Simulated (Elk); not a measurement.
Planning a run of Elk 11.2.3 (patched build) on RbCl (Pm-3m). The input:

```
tasks
  185
  186
  187

xctype
  3

rgkmax
  8.5

gmaxvr
  18.0

lmaxapw
  10

lmaxo
  8

nxlo
  2

lorbcnd
  .true.

autolinengy
  .true.

tshift
  .false.

ngridk
  4 4 4

vkloff
  0.05 0.15 0.25

nempty
  10

swidth
  0.00551

scissor
  0.10899

gmaxrf
  2.5

wplot
  331 100 0
  0.0 0.6096

optcomp
  1 1
  2 2
  3 3

nvbse
  3

ncbse
  3

hxbse
  .false.

sppath
  './'

avec
  7.4379062985 0.0000000000 0.0000000000
  0.0000000000 7.4379062985 0.0000000000
  0.0000000000 0.0000000000 7.4379062985

atoms
  2
  'Rb.in'
  1
  0.0000000000 0.0000000000 0.0000000000
  'Cl.in'
  1
  0.5000000000 0.5000000000 0.5000000000
```

```sh
OMP_NUM_THREADS=4 elk > log
```

Q: Estimate wall time and host memory on 4 threads of Arm Neoverse V2, shared host.

It took 32 s; on shared hardware allow 16 s to 64 s. Peak host memory was 0.16 GiB.

The matrix is small, so building the kernel's matrix elements and any screening outweighs its diagonalisation.

[Paths, hosts, dates, memory and timing lines, banners, echoed tables and standing remarks are left out of the program output.]

[Logs are printed without paths, hosts, clocks, repeated set-up lines and the standing remarks that a program may print on its own settings, such as how far it seeks lower states.]

[Runs of the session that timed out or met a known fault of the program may be left out.]

[Hosts, paths, dates, database ids (printed as entryN), source tags and the programs' standing remarks are cut or masked in the printed files.]
